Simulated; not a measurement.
# Charge state 0 of V_Th in ThSiO4 (I4_1/amd), part 2 of 2

How does the lattice of ThSiO4 (I4_1/amd) respond to V_Th at charge 0, and which states lie at the filling edge? The model is a cell of 96 host atoms with 1 Th taken out.

Plane-wave PAW DFT, PBEsol; relaxation and single points of a defect supercell.

So far: Set-up; Geometry, PBEsol.

### Step 3. Single point on the relaxed structure

Level of this step: plane-wave PAW DFT, PBEsol; single point of a supercell; PAW set soft_1.

The energy is taken again at one point at (¼, ¼, ¼), on the same structure. This run also reports how far each state near the gap is spread, and the spin density at the nuclei.

The sampling is now one point at (¼, ¼, ¼).

The input, q0_M4.semi/input.yaml:

```yaml
crystal:
  checkpoint: "../q0_M4.relax.run"
  host: checkpoint
basis:
  ecutwfc: 420
  xc_grid: 2
hamiltonian:
  xc: pbesol
  pseudopotentials: { kind: paw, paw: { folder: soft_1 }, xc_functional: pbe }
kpoints:
  mp_grid: { grid: [1, 1, 1], shift: [0.25, 0.25, 0.25] }
magnetization:
  spin_polarized: true
  initial_magnetization: 4
  spin_locking: { lock_magnetization: hard }
scf:
  occupations: { method: fermi_dirac, width: 0.01 }
  max_iter: 60
output:
  forces: true
  charged_corrections:
    epsilon: [3.7, 3.7, 3.93]
    static_epsilon: [13.49, 13.49, 12.0]
    defect_position: [0.75, 0.75, 0.5]
  eigenvalues: true
  eigenstates: { localisation: true }
  populations: true
  efg: {}
  write_density: true
  write_potential: true
  volumetric_format: npy
checkpoint:
  read: "../q0_M4.relax.run"
  write: "../q0_M4.semi.run"
  compress: false
  write_wavefunctions: false
  write_every: 100000
```

Started as:

```bash
$ dft run input.yaml --threads 4 --pin off --max-ram 17899MiB --backend cpu --events-out ev --progress --plain --runs-dir out
```

Numbers of over 12 decimals in the logs are rounded to 6 here.

The log of the run:

```text
[...]
crystal.checkpoint: the structure is that of <dir>, a `relax` run, at its step 10: its result, under pbesol at a charge of 0 e; 95 atoms read, 0 with a starting moment; crystal.structure_sha256 for this input is
Th: projections on atomic orbitals take those of the free atom [Xe 4f14 5d10] 5f0 6s2 6p6 6d2 7s2, of charge +0.00 (hamiltonian.pseudopotentials.projection_atoms); [...]
Th: output.efg is read without spin–orbit coupling, which moves field gradients at and beside such atoms by some per cent and up to a factor of two; PAW files take it under magnetization.noncollinear and magnetization.spin_orbit
[...]
Crystal: 95 atoms, lattice volume = 1281.617 Å³
Basis set: ecut = 420 eV, 25017 PW (Γ), exchange–correlation on 160×160×160 points (8 copies of the dense FFT grid, shifted against one another)
Bands: 411, of which v1, the nominal top of the filled ones, is band 314 counted from 1 (313 counted from 0)
Symmetry: 1 space group operations
[...]
k-points: 1
[...]
Starting moments: Σ|m| = 4 μB on 95 of 95 sites; this step starts from the density that it was given
[...]
SCF iter  23: F=-241907.515330 eV  HF=-241907.515330 eV  |F-HF|=2.62e-9  |Δ(HF+E_count)|=   9.95e-9  Δρ=6.83e-7 (↑3.33e-7 ↓6.83e-7)  dr2=1.42e-8  dr2_m=1.50e-9  M=4.000 μB ∫|m|=4.356 μB  ethr=1.59e-11  ⟨swp⟩=15.5  Hψ=5378  notcnv=0
SCF 1 converged in 23 iterations: F = -241907.515330 eV  dr2 = 1.42e-8
[...]
SCF converged after 23 iterations
Stability checked in part: among states of this total moment the steps that led to this state did not find it unstable. No probe was made; neither looks for a lower state of another moment (fixed_total_moment; see scf.lower_state_search)
Magnetization: 4.0000 μB (316.0000 up, 312.0000 down)
Absolute magnetization: 4.3617 μB (∫|ρ↑−ρ↓|, with the PAW one-centre terms)
[...]
Per-site moments (μB) at R_I (Å): [(-0.000467151, 0.967269), (0.000485389, 0.969112), (-0.000246128, 0.676301), [... 92 left out ...]
Free energy (F): -241907.515330 eV
[...]
Internal energy: -241907.500163 eV  (E = F + TS)
E sigma→0 (E₀):  -241907.507747 eV
Entropy (-TS):   -0.015167 eV (-0.160 meV/atom)
Fermi energy:    6.972427 (↑ 9.535092, ↓ 6.972427) eV
[...]
--- Forces (eV/Å), atoms counted from 1 ---
  atom   1  Th     0.03865213    -0.01502222    -0.02441157
  atom   2  Th     0.01816899    -0.12436865     0.00641223
  [... 12 atoms left out ...]
  atom  15  Si    -0.01728816    -0.02120855     0.22052656
  [... 32 atoms left out ...]
  atom  48  O      0.01002575    -0.12588326     0.07528320
  [... 7 atoms left out ...]
  atom  56  O      0.10221673     0.00537782    -0.08632169
  [... 22 atoms left out ...]
  atom  79  O     -0.01904000    -0.07259288     0.13233875
  [... 1 atom left out ...]
  atom  81  O      0.00545654     0.10307023     0.08010074
  atom  82  O     -0.07842633    -0.01668914    -0.14279387
  [... 3 atoms left out ...]
  atom  86  Si    -0.01878837    -0.01652965    -0.21678373
  [... 1 atom left out ...]
  atom  88  O     -0.12540931     0.00965075    -0.08195708
  atom  89  O     -0.03220854     0.12487206     0.14287592
  [... 4 atoms left out ...]
  atom  94  O      0.13278821    -0.03231066    -0.14783799
  [... 1 atom left out ...]
  max |Σ_I F_I| component: 5.10e-5 eV/Å
--- PAW observables at the nuclei: V_zz in 10²¹ V/m², potentials from the cell's mean, atoms counted from 1 ---
  [... 28 lines on atoms farther from the defect left out ...]
  atom  15  Si V_zz =    +2.013839   η = 0.3410   by run symmetry: allowed
            electrostatic potential = -1361.517299 V   contact ρ = 12819.093380 e/Å³   contact ρ_s (e/Å³): all electrons -0.155530, valence -0.160946
  [... 64 lines on atoms farther from the defect left out ...]
  atom  48  O  V_zz =    -6.979201   η = 0.4846   by run symmetry: allowed
[...]
atom  56  O  V_zz =    -7.097354   η = 0.5166   by run symmetry: allowed
[...]
atom  79  O  V_zz =    -4.756816   η = 0.8064   by run symmetry: allowed
[...]
atom  81  O  V_zz =    -7.063685   η = 0.5087   by run symmetry: allowed
[...]
atom  82  O  V_zz =    -4.771126   η = 0.8060   by run symmetry: allowed
[...]
atom  86  Si V_zz =    +2.008787   η = 0.3186   by run symmetry: allowed
[...]
atom  88  O  V_zz =    -7.006743   η = 0.4932   by run symmetry: allowed
[...]
atom  89  O  V_zz =    -4.008107   η = 0.8678   by run symmetry: allowed
[...]
atom  94  O  V_zz =    -3.915420   η = 0.8733   by run symmetry: allowed
[...]
--- Band table (eV) ---
[...]
--- Löwdin populations: 95 sites ---
  site symbol       q [e]    m [muB]
     0     Th     10.8180    -0.0037
     1     Th     10.8257    -0.0020
  [... 12 atoms left out ...]
    14     Si      2.4002    -0.0248
  [... 32 atoms left out ...]
    47      O      6.5210     0.3080
  [... 7 atoms left out ...]
    55      O      6.5197     0.3181
  [... 22 atoms left out ...]
    78      O      6.5467     0.2800
  [... 1 atom left out ...]
    80      O      6.5200     0.3171
    81      O      6.5472     0.2796
  [... 3 atoms left out ...]
    85     Si      2.4003    -0.0248
  [... 1 atom left out ...]
    87      O      6.5207     0.3090
    88      O      6.5463     0.2932
  [... 4 atoms left out ...]
    93      O      6.5465     0.2942
  [... 1 atom left out ...]
  spilling = 0.007417 (of n_electrons = 628.000000)
```

The job ended after 2.4 min (4 threads of Arm Neoverse V2, shared host; peak memory 5 GiB).

In the SCF lines HF is the Harris–Foulkes energy and dr2 the Hartree energy of the density residual, in eV; the loop may stop once dr2 is under the threshold and the program's other checks hold. Hψ counts applications of the Hamiltonian.

Under PBEsol at one point at (¼, ¼, ¼) the largest force component on this structure is 0.29 eV/Å, so it isn't at rest in these settings.

States next to the filling edge at the first k-point, on the run's own zero (eigenstates.tsv). The participation number counts the atoms that a state is spread over, of 95; bands count from 0.

| spin | band | energy (eV) | occupation | participation | largest share on | share |
| --- | --- | --- | --- | --- | --- | --- |
| down | 306 | 6.759 | 1.00 | 25.4 | O94 | 0.09 |
| down | 307 | 6.796 | 1.00 | 17.6 | O89 | 0.11 |
| down | 308 | 6.880 | 1.00 | 43.4 | O89 | 0.05 |
| down | 309 | 6.912 | 1.00 | 39.9 | O56 | 0.06 |
| down | 310 | 6.950 | 0.91 | 19.4 | O82 | 0.14 |
| down | 311 | 6.957 | 0.83 | 19.5 | O94 | 0.14 |
| down | 312 | 6.986 | 0.21 | 10.6 | O48 | 0.15 |
| down | 313 | 7.000 | 0.06 | 11.7 | O56 | 0.15 |
| down | 314 | 7.065 | 0.00 | 16.6 | O82 | 0.13 |
| down | 315 | 7.076 | 0.00 | 14.9 | O79 | 0.14 |
| down | 316 | 12.238 | 0.00 | 13.1 | Th25 | 0.16 |
| up | 310 | 6.675 | 1.00 | 52.2 | O20 | 0.05 |
| up | 311 | 6.683 | 1.00 | 35.3 | O79 | 0.06 |
| up | 312 | 6.795 | 1.00 | 38.0 | O84 | 0.05 |
| up | 313 | 6.804 | 1.00 | 46.1 | O88 | 0.03 |
| up | 314 | 6.821 | 1.00 | 32.4 | O94 | 0.09 |
| up | 315 | 6.829 | 1.00 | 26.9 | O82 | 0.09 |
| up | 316 | 12.237 | 0.00 | 13.1 | Th25 | 0.16 |
| up | 317 | 12.290 | 0.00 | 17.8 | Th13 | 0.17 |
| up | 318 | 12.301 | 0.00 | 23.3 | Th49 | 0.09 |
| up | 319 | 12.315 | 0.00 | 15.6 | Th13 | 0.16 |
| up | 320 | 12.323 | 0.00 | 22.8 | Th49 | 0.09 |

Löwdin populations of the atoms near the centre, and their excess over far atoms of the same element, which can also hold differences between inequivalent host sites (the log counts sites from 0):

| atom | distance from the centre (Å) | electrons | excess |
| --- | --- | --- | --- |
| O89 | 2.47 | 6.546 | -0.069 |
| O82 | 2.47 | 6.547 | -0.068 |
| O94 | 2.48 | 6.546 | -0.068 |
| O79 | 2.48 | 6.547 | -0.068 |
| O56 | 2.58 | 6.520 | -0.095 |
| O81 | 2.58 | 6.520 | -0.095 |
| O48 | 2.59 | 6.521 | -0.094 |
| O88 | 2.60 | 6.521 | -0.094 |

The largest moments in the atoms' spheres: O56 0.23, O81 0.23, O88 0.22, O48 0.22, O94 0.21, O89 0.21 μB.

Isotropic hyperfine couplings from the contact spin densities (Fermi contact term with core polarisation, no dipolar part), the largest:

| atom | isotope | distance from the centre (Å) | contact spin density (e/Å³) | A (MHz) |
| --- | --- | --- | --- | --- |
| Th38 | 229Th | 3.77 | -1.12 | -6.0 |
| Th74 | 229Th | 3.78 | -1.12 | -6.0 |
| Th85 | 229Th | 3.78 | -1.11 | -5.9 |
| Th50 | 229Th | 3.77 | -1.11 | -5.9 |
| Si86 | 29Si | 3.16 | -0.156 | 5.1 |
| Si15 | 29Si | 3.16 | -0.156 | 5.1 |
| Th25 | 229Th | 7.13 | -0.918 | -4.9 |
| Th49 | 229Th | 7.12 | -0.912 | -4.9 |
| Si64 | 29Si | 3.98 | -0.135 | 4.5 |
| Si87 | 29Si | 3.97 | -0.135 | 4.4 |

Spin density in the ac plane at fractional y = 0.750, through the centre, with atoms of Th and O within 0.45 Å of it.

Ten even steps from '0' (0.00 e/Å³) to '9' (0.13 e/Å³), each cell a mean:
```
000000000000000000000000000000000
000100000000000000000000000000000
001100000000000000110000000000000
033000000000000000100000000000000
011000000000000000000000000000000
000000000000000000000000000000110
000000000000110000000000000014971
000000000000210000000000000144741
000000000000000000000110000110000
000000000000000000001110000000000
000000000000000000000000000000000
000000000000000000000000000000000
000000000000000000000000000000000
000000000000000000011000000000000
001000000000000000231000000000000
000000000000000015920000000000000
000000000000000026820000000000000
000000000000000001100000000000000
000000000000022000000000000000000
000000000001132000000000000001000
000000000001100000000000000000000
000000000000000000000000000000000
000000000000000000000000000000000
000000000000000000000000000000000
```
Columns run along a (11.9 Å), rows up along c (11.9 Å). Atoms in or near the plane, at fractional coordinates: Th at (0.25, 0.00), O at (0.36, 0.16), O at (0.05, 0.33), Th at (0.25, 0.50), O at (0.37, 0.66), O at (0.05, 0.84), Th at (0.75, 0.00), O at (0.87, 0.16), O at (0.54, 0.33), O at (0.87, 0.67), O at (0.55, 0.84).

Electrostatic potential energy in the ac plane at fractional y = 0.750, through the centre, with atoms of Th and O within 0.45 Å of it. With pseudopotentials it is smooth inside the atoms' cores, unlike the true potential.

Values in eV, 13 rows by 16 columns, each cell a mean:
```
 14  10  -5 -45 -40  -2  12  14  14  11  -5 -45 -39  -1  12  14
  2 -16   6   2   6  12  12  11   1 -16   6   3   6  12  12  11
  5   3  11  12  14  13   9   7   3   1  10  12  14  13  10   8
  1   1   9  13  14  10  -6   5   3   1   8  13  15  11 -10   3
  1   4   8  11   9   3 -11   7   3   3   9  14  15  10  -4   6
 11  11   7 -17 -34  -9   9  11  11  12  14  15  16  16  14  12
 14  12  -6 -53 -55 -14  10  14  14  15  16  16  16  16  15  14
 12   2   1 -19 -12   8  13  13  12   8  15  16  16  15  14  14
 -1 -16   9  10  12  13  11  10  -7 -10  13  15  15  14  11   9
  6   5  10  13  14  13   8   8   4   3   8  13  14  13   9   8
  2   2   9  13  13   2 -19   6   0   0   8  12  13   6 -20   3
  8   8   8   4  -5   1   6  10   8   8   8   4  -5   2   5  10
 13  12   1 -41 -54 -19   9  13  13  12   1 -42 -54 -18   9  13
```
Columns run along a (11.9 Å; values clipped at the 3rd and 97th percentile), rows up along c (11.9 Å). Atoms in or near the plane, at fractional coordinates: Th at (0.25, 0.00), O at (0.36, 0.16), O at (0.05, 0.33), Th at (0.25, 0.50), O at (0.37, 0.66), O at (0.05, 0.84), Th at (0.75, 0.00), O at (0.87, 0.16), O at (0.54, 0.33), O at (0.87, 0.67), O at (0.55, 0.84).

Valence density in the ac plane at fractional y = 0.750, through the centre, with atoms of Th and O within 0.45 Å of it. It is the smooth field of the valence electrons, not physical close to the nuclei.

Values in e/Å³, 13 rows by 16 columns, each cell a mean:
```
0.1 0.3 0.6 1.3 1.2 0.4 0.1 0.0 0.1 0.3 0.6 1.3 1.2 0.4 0.1 0.0
1.0 2.4 0.5 0.3 0.2 0.2 0.1 0.1 1.1 2.6 0.5 0.3 0.2 0.1 0.1 0.1
0.6 0.8 0.1 0.0 0.0 0.1 0.1 0.2 0.8 1.0 0.2 0.0 0.0 0.1 0.2 0.2
0.4 0.3 0.1 0.1 0.0 0.4 1.7 0.6 0.3 0.3 0.2 0.1 0.0 0.4 2.0 0.8
0.3 0.5 0.6 0.2 0.1 0.9 2.1 0.4 0.3 0.6 0.5 0.1 0.0 0.5 1.5 0.4
0.1 0.3 0.4 0.8 1.2 0.7 0.2 0.1 0.1 0.2 0.1 0.0 0.0 0.0 0.1 0.0
0.0 0.1 0.5 1.3 1.1 0.7 0.1 0.0 0.0 0.0 0.0 0.0 0.0 0.0 0.0 0.0
0.3 0.9 0.6 0.8 0.7 0.2 0.1 0.1 0.3 0.7 0.1 0.0 0.0 0.1 0.1 0.1
1.2 2.5 0.4 0.1 0.1 0.1 0.1 0.2 1.7 2.0 0.2 0.0 0.0 0.1 0.1 0.2
0.4 0.4 0.1 0.0 0.0 0.1 0.4 0.3 0.5 0.4 0.1 0.0 0.0 0.1 0.4 0.3
0.3 0.4 0.4 0.1 0.1 1.0 2.5 0.5 0.3 0.5 0.4 0.1 0.1 0.7 2.8 0.8
0.2 0.5 0.6 0.3 0.5 0.6 0.6 0.1 0.1 0.5 0.6 0.3 0.5 0.6 0.7 0.2
0.0 0.1 0.4 1.2 1.2 0.9 0.1 0.0 0.0 0.1 0.4 1.2 1.2 0.8 0.1 0.0
```
Columns run along a (11.9 Å), rows up along c (11.9 Å). Atoms in or near the plane, at fractional coordinates: Th at (0.25, 0.00), O at (0.36, 0.16), O at (0.05, 0.33), Th at (0.25, 0.50), O at (0.37, 0.66), O at (0.05, 0.84), Th at (0.75, 0.00), O at (0.87, 0.16), O at (0.54, 0.33), O at (0.87, 0.67), O at (0.55, 0.84).

From the caveats of place-levels on the PBEsol run of this state at one point at (¼, ¼, ¼), each cut to its opening words:

- charge 0 (4 μB): its displacements don't fall off away from the defect: farther atoms stand 0.017 Å off the host's places

### Step 4. What came out

* charge: 0
* total moment: 4.00 μB, locked in the input
* energy gained in the first finished relaxation of this state as set up: 3.09 eV, from the randomly displaced start
* largest displacement from the ideal sites: 0.15 Å
* atoms nearest to the centre: O 2.47, O 2.47, O 2.48, O 2.48, O 2.58, O 2.58, O 2.59, O 2.60 Å
* states at the filling edge: filled in part
* largest moment in an atom's sphere: 0.23 μB on O56, 2.6 Å from the centre; 5 others come within a tenth of that

What this shows: At charge 0 the cell relaxes by 3.09 eV from its start (a figure that depends in part on that start) in its first finished relaxation; after the last one (PBEsol) atoms stand up to 0.15 Å from the ideal sites. place-levels (PBEsol) holds charge 0 at 4 μB (lowest), 2 μB (0.02 eV over the lowest) and 0 μB (0.36 eV over the lowest), and puts (0/−1) at 0.16 eV above the valence top, with a gap of 4.99 eV. The energy fell by 3.085 eV from the randomly displaced start; against the sites as typed, O48 ends farthest off, by 0.15 Å, once the mean shift is taken out. Under PBEsol at one point at (¼, ¼, ¼), some levels at the filling edge are filled in part, under a smearing of 0.01 eV. Limits: one k-point off the zone centre stands for the whole zone; PBEsol makes the gap too small and tends to spread out bound carriers; spin–orbit coupling, which can matter with heavy atoms, is left out; force components of up to 0.29 eV/Å remain in a run at the final settings.

[Logs are printed without paths, hosts, clocks, repeated set-up lines and the standing remarks that a program may print on its own settings, such as how far it seeks lower states.]

[Hosts, paths, dates, database ids (printed as entryN), source tags and the programs' standing remarks are cut or masked in the printed files.]

[A defect's name tells the site on which it was built; relaxed atoms can leave that site.]

[For some hosts the program warned that the k-mesh of the response run may be too coarse for force constants and the static dielectric constant; such warnings are not shown here.]
